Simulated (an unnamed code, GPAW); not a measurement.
# Energy-loss spectra of SnI2 (model structure) at finite momentum

What would EELS show for SnI2 (model structure) at finite q? The cell was made here by substitution or stacking, whether or not such a phase is known. The cell is first relaxed with the unnamed code.

Method: DFT, PBE, plane-wave PAW (GPAW data sets), scalar-relativistic, RPA, finite momentum transfer, in GPAW 26.7.0.

## Step 1: Starting point

The cell holds 3 atoms: 2 I and 1 Sn. Cell: a = 4.307 Å, b = 4.307 Å, c = 30.882 Å, α = 90.0°, β = 90.0°, γ = 120.0°. All Ge replaced by Sn in a single layer of GeI2. Vacuum lies along c. The height across the vacuum is the one that the program set for its solve, not the one typed.

Structure file:

```cif
data_structure
_symmetry_space_group_name_H-M 'P 1'
_symmetry_Int_Tables_number 1
_cell_length_a 4.3074
_cell_length_b 4.3074
_cell_length_c 30.8817
_cell_angle_alpha 90.000
_cell_angle_beta 90.000
_cell_angle_gamma 120.000
_cell_volume 496.22
loop_
_atom_site_label
_atom_site_type_symbol
_atom_site_fract_x
_atom_site_fract_y
_atom_site_fract_z
_atom_site_occupancy
I1 I 0.00000 0.00000 0.37135 1
I2 I 0.66667 0.33333 0.25669 1
Sn3 Sn 0.33333 0.66667 0.31402 1
```

## Step 2: Relaxation

Spectra hang on bond lengths, so the cell is first brought to its minimum.

This step: DFT, PBE, plane-wave PAW, default files, scalar-relativistic, relaxation (unnamed code).

File input.yaml:

```yaml
crystal:
  lattice:
    - [4.3074447241, 0.0, 0.0]
    - [-2.153722362, 3.7303565565, 0.0]
    - [0.0, 0.0, 19.395]
  atoms:
    - { symbol: I, position: [0.0, 0.0, 0.59128295] }
    - { symbol: I, position: [0.6666666667, 0.3333333333, 0.40871705] }
    - { symbol: Sn, position: [0.3333333333, 0.6666666667, 0.5] }
  periodic: [true, true, false]
kpoints:
  mp_grid: { grid: [6, 6, 1] }
scf:
  occupations: { method: fermi_dirac, width: 0.05 }
hamiltonian:
  xc: pbe
output:
  forces: true
  stress: true
relax:
  f_tol: 0.02
  max_steps: 50
  cell: {}
```

Run with:

```console
$ dft run input.yaml --threads 1 --pin off --max-ram 4096MiB --backend cpu --events-out ev --progress --plain --runs-dir out
```

Numbers of over 12 decimals in the logs are rounded to 6 here.

What it wrote:

```text
[...]
F+E_penalty+E_count = -21051.62012001 eV   max|allowed force component| = 2.407e-3 eV/Å   (the final SCF, on the basis selected at the relaxed cell)
  cell:  # Å, volume = 560.4161 Å³
    - [4.577614, -3.067817237157861e-11, 0]
    - [-2.288807, 3.964330, 0]
    - [0, 0, 30.881731261]
  atoms:
    - { symbol: I, position: [1.106976970765402e-18, 1.106976970765404e-18, 0.373759] }
    - { symbol: I, position: [0.666667, 0.333333, 0.254282] }
    - { symbol: Sn, position: [0.333333, 0.666667, 0.314021] }
[key lines of the parts left out:]
SCF converged after 9 iterations
Free energy (F): -21051.620120 eV
Fermi energy:    -4.936261 eV
P = ½ c Tr σ = 0.0021 N/m
```

It took 41 s on 1 thread of Arm Neoverse V1, shared host; peak memory 0.65 GiB.

With the open boundary the program solves in a cell lengthened to 30.9 Å along the normal; volumes below are of that cell.

The steps of the relaxation:

```csv
step,energy less that of the first step (eV),largest force component (eV/Å),volume (Å³)
1,0.0000,0.9520,496.22
2,-0.2333,0.0282,509.61
3,-0.2614,0.0252,525.09
4,-0.2853,0.0080,556.24
5,-0.2856,0.0019,560.42
6*,-0.2872,0.0024,560.42
```

Relaxation steps marked * repeat the geometry before them on a plane-wave basis chosen anew for their cell, so energy and pressure can jump there.

Forces are held to the 12 operations that the run works with; a distortion that breaks them can't arise in this run.

```csv
cell as run,before,after,change
a (Å),4.307,4.578,+6.3 %
b (Å),4.307,4.578,+6.3 %
```

The atoms that moved most (Å, along periodic axes as changes of fractional coordinates times the final cell, across vacuum about the mean position):

```csv
atom,dx,dy,dz,length
I2,0.000,0.000,-0.074,0.074
I1,0.000,0.000,0.074,0.074
```

Final coordinates:

```xyz
3
Lattice="4.5776 0.0000 0.0000 -2.2888 3.9643 0.0000 0.0000 0.0000 30.8817" Properties=species:S:1:pos:R:3
I     0.0000    0.0000   11.5423
I     2.2888    1.3214    7.8527
Sn    0.0000    2.6429    9.6975
```

The relaxation ends with a largest force component of 0.0024 eV/Å.

## Step 3: Ground state

First the ground state: is it a metal or has it a gap?

This step: DFT, PBE, plane-wave PAW (GPAW data sets), scalar-relativistic, ground state (GPAW 26.7.0).

The cell differs from the one that the last finished run ended in (c 30.882 → 19.395 Å).

File gs.py:

```python
from ase import Atoms
from ase.dft.bandgap import bandgap
from gpaw import GPAW, PW, FermiDirac

atoms = Atoms(['I', 'I', 'Sn'],
              cell=[[4.577613869233, 0.000000000000, 0.000000000000],
                    [-2.288806934616, 3.964329899472, 0.000000000000],
                    [0.000000000000, 0.000000000000, 19.395000000000]],
              scaled_positions=[[0.000000000000, 0.000000000000, 0.595118422800],
                                [0.666666666667, 0.333333333333, 0.404881577200],
                                [0.333333333333, 0.666666666667, 0.500000000000]],
              pbc=[True, True, False])
atoms.calc = GPAW(mode=PW(400), xc='PBE', kpts={'size': (6, 6, 1), 'gamma': True},
                  occupations=FermiDirac(0.05), maxiter=150, txt='gs.txt')
print('energy (eV)', atoms.get_potential_energy())
print('Fermi level (eV)', atoms.calc.get_fermi_level())
print('valence electrons', atoms.calc.get_number_of_electrons())
print('gap (eV)', bandgap(atoms.calc, output=None)[0])
print('direct gap (eV)', bandgap(atoms.calc, direct=True, output=None)[0])
atoms.calc.write('gs.gpw')
```

Run with:

```console
$ OMP_NUM_THREADS=1 python gs.py
```

What it wrote:

```text
__  _  _
 | _ |_)|_||  |
 |__||  | ||/\| - 26.7.0

Versions:
  Python: 3.12.14
  ASE:    3.29.0
  Numpy:  2.5.5
  Scipy:  1.18.1
  Libxc:  7.0.0

Input parameters:
  mode=PW(ecut=400.0),
  kpts=MonkhorstPack(size=(6, 6, 1), gamma=True),
  maxiter=150,
  occupations=Occupations(name='fermi-dirac', width=0.05, fixmagmom=False),
  xc=XC(name='PBE')

Diagonalizing LCAO Hamiltonian
Converting LCAO to pw mode

       I
[...]
|         15 |        -0.095 |     0.000 |
|         16 |        -0.095 |     0.000 |

Gap: 2.072 eV
Transition (v -> c):
  (s=0, k=2, n=13, [0.33, -0.17, 0.00]) -> (s=0, k=0, n=14, [0.00, 0.00, 0.00])
Direct/indirect transitions are different
Direct gap: 2.439 eV
Transition at: (s=0, k=0, n=13, [0.00, 0.00, 0.00])
vacuum-level: 3.002  # V

--- standard output ---
energy (eV) -8.514519
Fermi level (eV) -1.943729
valence electrons 28.0
gap (eV) 2.072064
direct gap (eV) 2.438855
[key lines of the parts left out:]
Converged in 9 steps
Free energy:      -8.514519
dipole moment: (-11.594268, -19.197793, 0.000181)  # |e|*Ang
```

This step gave:

* energy: -8.515 eV
* Fermi energy: -1.944 eV
* gap on the k-mesh: 2.072 eV
* direct gap on the mesh: 2.439 eV
* electrons: 28

There is a gap, 2.07 eV on this mesh (points off the mesh can give less).

## Step 4: Bands for the response

At the fixed density, many empty bands are solved on the mesh of the response, since the spectrum sums over them.

This step: DFT, PBE, plane-wave PAW (GPAW data sets), scalar-relativistic, bands at fixed density (GPAW 26.7.0).

File nscf.py:

```python
from ase.dft.bandgap import bandgap
from gpaw import GPAW, FermiDirac

calc = GPAW('gs.gpw').fixed_density(kpts={'size': (18, 18, 1), 'gamma': True}, nbands=70, convergence={'bands': 64},
                                    occupations=FermiDirac(0.001), txt='nscf.txt')
print('gap (eV)', bandgap(calc, output=None)[0])
print('direct gap (eV)', bandgap(calc, direct=True, output=None)[0])
print('top band over the Fermi level (eV)', min(calc.get_eigenvalues(kpt=k)[63] for k in range(len(calc.get_ibz_k_points()))) - calc.get_fermi_level())
calc.write('full.gpw', mode='all')
```

Run with:

```console
$ OMP_NUM_THREADS=1 python nscf.py
```

What it wrote:

```text
Diagonalizing LCAO Hamiltonian
Converting LCAO to pw mode
convergence criteria:
- Maximum integral of absolute [eigenst]ate change: 4e-08 eV^2 / valence electron
maximum number of iterations: 150

SCF iterations
|iter     |      energy | eigst |  dens |
|iter:   1||             | +3.58 |       |
|iter:   2||             | +2.17 |       |
|iter:   3||             | +1.20 |       |
[...]
|iter:  21||             | -7.13 |       |
|iter:  22||             | -7.36 |       |
|iter:  23||             | -7.56c|       |
SCF steps: 23
  __  _  _
 | _ |_)|_||  |
 |__||  | ||/\| - 26.7.0

Versions:
  Python: 3.12.14
  ASE:    3.29.0
  Numpy:  2.5.5
  Scipy:  1.18.1
  Libxc:  7.0.0

Input parameters:
  mode=PW(ecut=400.0),
  convergence={'bands': 64},
  gpts=array([24, 24, 90]),
  kpts=MonkhorstPack(size=(18, 18, 1), gamma=True),
  maxiter=150,
  nbands=70,
  occupations=Occupations(name='fermi-dirac', width=0.001, fixmagmom=False),
  parallel={},
  xc=XC(name='PBE')

--- standard output ---
gap (eV) 2.045245
direct gap (eV) 2.434747
top band over the Fermi level (eV) 16.482334
```

This step gave:

- gap on the k-mesh: 2.045 eV
- direct gap on the mesh: 2.435 eV

## Step 5: Loss at finite momentum

The inverse dielectric function at finite momentum is what electrons and inelastic X-rays measure.

This step: DFT, PBE, plane-wave PAW (GPAW data sets), scalar-relativistic, RPA, finite momentum transfer (GPAW 26.7.0).

File eels.py:

```python
import numpy as np
from gpaw.response.df import DielectricFunction

df = DielectricFunction('full.gpw', frequencies={'type': 'nonlinear', 'domega0': 0.03, 'omega2': 8},
                        ecut=50,
                        eta=0.15,
                        nbands=64,
                        truncation='2D',
                        txt='df.txt')
for i, q_c in enumerate([[0.0555555556, 0.0555555556, 0.0000000000], [0.1111111111, 0.1111111111, 0.0000000000], [0.2222222222, 0.2222222222, 0.0000000000], [0.3333333333, 0.3333333333, 0.0000000000], [0.5000000000, 0.5000000000, 0.0000000000]]):
    df.get_eels_spectrum(xc='RPA', q_c=np.array(q_c), filename=f'eels_{i}.csv')
```

Run with:

```console
$ OMP_NUM_THREADS=1 python eels.py
```

What it wrote:

```text
Using integrator: PointIntegrator
NonLinearFrequencyDescriptor(from 0.000 to 39.674 eV, 434 points)
Nonperiodic BCs:  [False False  True]
Using integrator: PointIntegrator
NonLinearFrequencyDescriptor(from 0.000 to 39.674 eV, 434 points)
Nonperiodic BCs:  [False False  True]

Calculating chi0 body with:
    Ground state adapter containing:
    Number of spins: 1
    Number of kpoints: 324
    Number of irreducible kpoints: 37
    Number of completely occupied states: 14
    Number of partially occupied states: 14

    Linear response parametrization:
    q_c: [0.0555555556, 0.0555555556, 0.0]
    Number of frequency points: 434
    Planewave cutoff: 50.0
    Number of bands: 64
    Number of planewaves: 299
    Broadening (eta): 0.15

Integrating chi0 body.

Symmetries of q_c:
    Direct symmetries (Uq -> q): 1
    Indirect symmetries (TUq -> q): 1
In total 2 allowed symmetries.

171 groups of equivalent kpoints. 47.222222% reduction.

Integral kind: spectral function
```

Read-outs, printed or worked out from the files:

| Property | Result |
| --- | --- |
| centre of weight of the strongest loss peak in the window | 5.947 eV |

The loss function −Im 1/ε(q,E) has structure finer than the step of the table below, so its rows give means over 1 eV, whole bins alone (the curve runs from 0 to 16.4 eV). Peaks (eV: height): q = 0.15 Å⁻¹ 6.0: 1.72, 11.1: 0.840; q = 0.31 Å⁻¹ 6.1: 0.930, 12.1: 0.644; q = 0.61 Å⁻¹ 6.3: 0.338; q = 0.92 Å⁻¹ 7.0: 0.170; q = 1.37 Å⁻¹ 5.1: 0.0550, 7.4: 0.0837.

The momentum lies along (0.50, 0.87, 0.00); shown as far as the bands summed reach, 16 eV; for a sheet the height is as the program scales it. The loss function −Im 1/ε(q,E) by energy loss; means over each step:

```csv
energy loss (eV),q = 0.15 Å⁻¹,q = 0.31 Å⁻¹,q = 0.61 Å⁻¹,q = 0.92 Å⁻¹,q = 1.37 Å⁻¹
1,0.00424,0.00222,0.00117,6.8e-4,4.0e-4
2,0.0125,0.00610,0.00298,0.00167,0.00102
3,0.0654,0.0276,0.0113,0.00535,0.00469
4,0.202,0.0857,0.0503,0.0282,0.0194
5,0.411,0.171,0.0871,0.0522,0.0416
6,1.28,0.660,0.256,0.0772,0.0235
7,0.497,0.385,0.252,0.156,0.0437
8,0.597,0.329,0.190,0.138,0.0601
9,0.653,0.373,0.189,0.140,0.0627
10,0.620,0.439,0.259,0.155,0.0875
11,0.785,0.498,0.259,0.211,0.131
12,0.703,0.603,0.325,0.235,0.150
13,0.534,0.590,0.351,0.241,0.160
14,0.386,0.479,0.366,0.225,0.156
15,0.282,0.360,0.369,0.247,0.167
```

## Step 6: Another setting tried

In this try the input is made faulty on purpose, to show what that does.

File eels.py:

```python
import numpy as np
from gpaw.response.df import DielectricFunction

df = DielectricFunction('full.gpw', frequencies={'type': 'nonlinear', 'domega0': 0.03, 'omega2': 8},
                        ecut=50,
                        eta=0.15,
                        nbands=64,
                        truncation='2D',
                        txt='df.txt')
for i, q_c in enumerate([[0.0137000000, 0.0000000000, 0.0000000000]]):
    df.get_eels_spectrum(xc='RPA', q_c=np.array(q_c), filename=f'eels_{i}.csv')
```

Run with:

```console
$ OMP_NUM_THREADS=1 python eels.py
```

What it wrote:

```text
Using integrator: PointIntegrator
NonLinearFrequencyDescriptor(from 0.000 to 39.674 eV, 434 points)
Nonperiodic BCs:  [False False  True]
Using integrator: PointIntegrator
NonLinearFrequencyDescriptor(from 0.000 to 39.674 eV, 434 points)
Nonperiodic BCs:  [False False  True]

Calculating chi0 body with:
    Ground state adapter containing:
    Number of spins: 1
    Number of kpoints: 324
    Number of irreducible kpoints: 37
    Number of completely occupied states: 14
    Number of partially occupied states: 14

    Linear response parametrization:
    q_c: [0.0137, 0.0, 0.0]
    Number of frequency points: 434
    Planewave cutoff: 50.0
    Number of bands: 64
    Number of planewaves: 305
    Broadening (eta): 0.15

Integrating chi0 body.

Symmetries of q_c:
    Direct symmetries (Uq -> q): 2
    Indirect symmetries (TUq -> q): 0
In total 2 allowed symmetries.

171 groups of equivalent kpoints. 47.222222% reduction.

Integral kind: spectral function

--- standard output ---
[traceback left out]
ValueError: Requested k-point is not on the grid. Please check that your q-points of interest are commensurate with the k-point grid.
```

The program refused the input before any cycle.

The program's message: “ValueError: Requested k-point is not on the grid. Please check that your q-points of interest are commensurate with the k-point grid.”

The fault put into the input: a momentum transfer that is no difference of mesh points.

The base run's input doesn't have this fault.

## Step 7: Outcome

| Item | Value |
| --- | --- |
| centre of weight of the strongest loss peak in the window (loss at finite momentum, q = 0.15 per Å) | 5.95 eV |

What this shows: At q = 0.15 Å⁻¹ the loss function has distinct maxima near 5.9 eV, 9.3 eV and 11.1 eV. Heights and fine structure depend on the k-mesh and the broadening typed. Spin-orbit coupling is left out although heavy atoms are present. The window ends at 16 eV, and stronger loss can lie above it. Excitons are missing, and the PBE gap sets the onset of loss too low as a rule.

[Machine, clock and banner lines and Python warnings are left out of the logs.]

[Logs are printed without paths, hosts, clocks, repeated set-up lines and the standing remarks that a program may print on its own settings, such as how far it seeks lower states.]

[Hosts, paths, dates, database ids (printed as entryN), source tags and the programs' standing remarks are cut or masked in the printed files.]
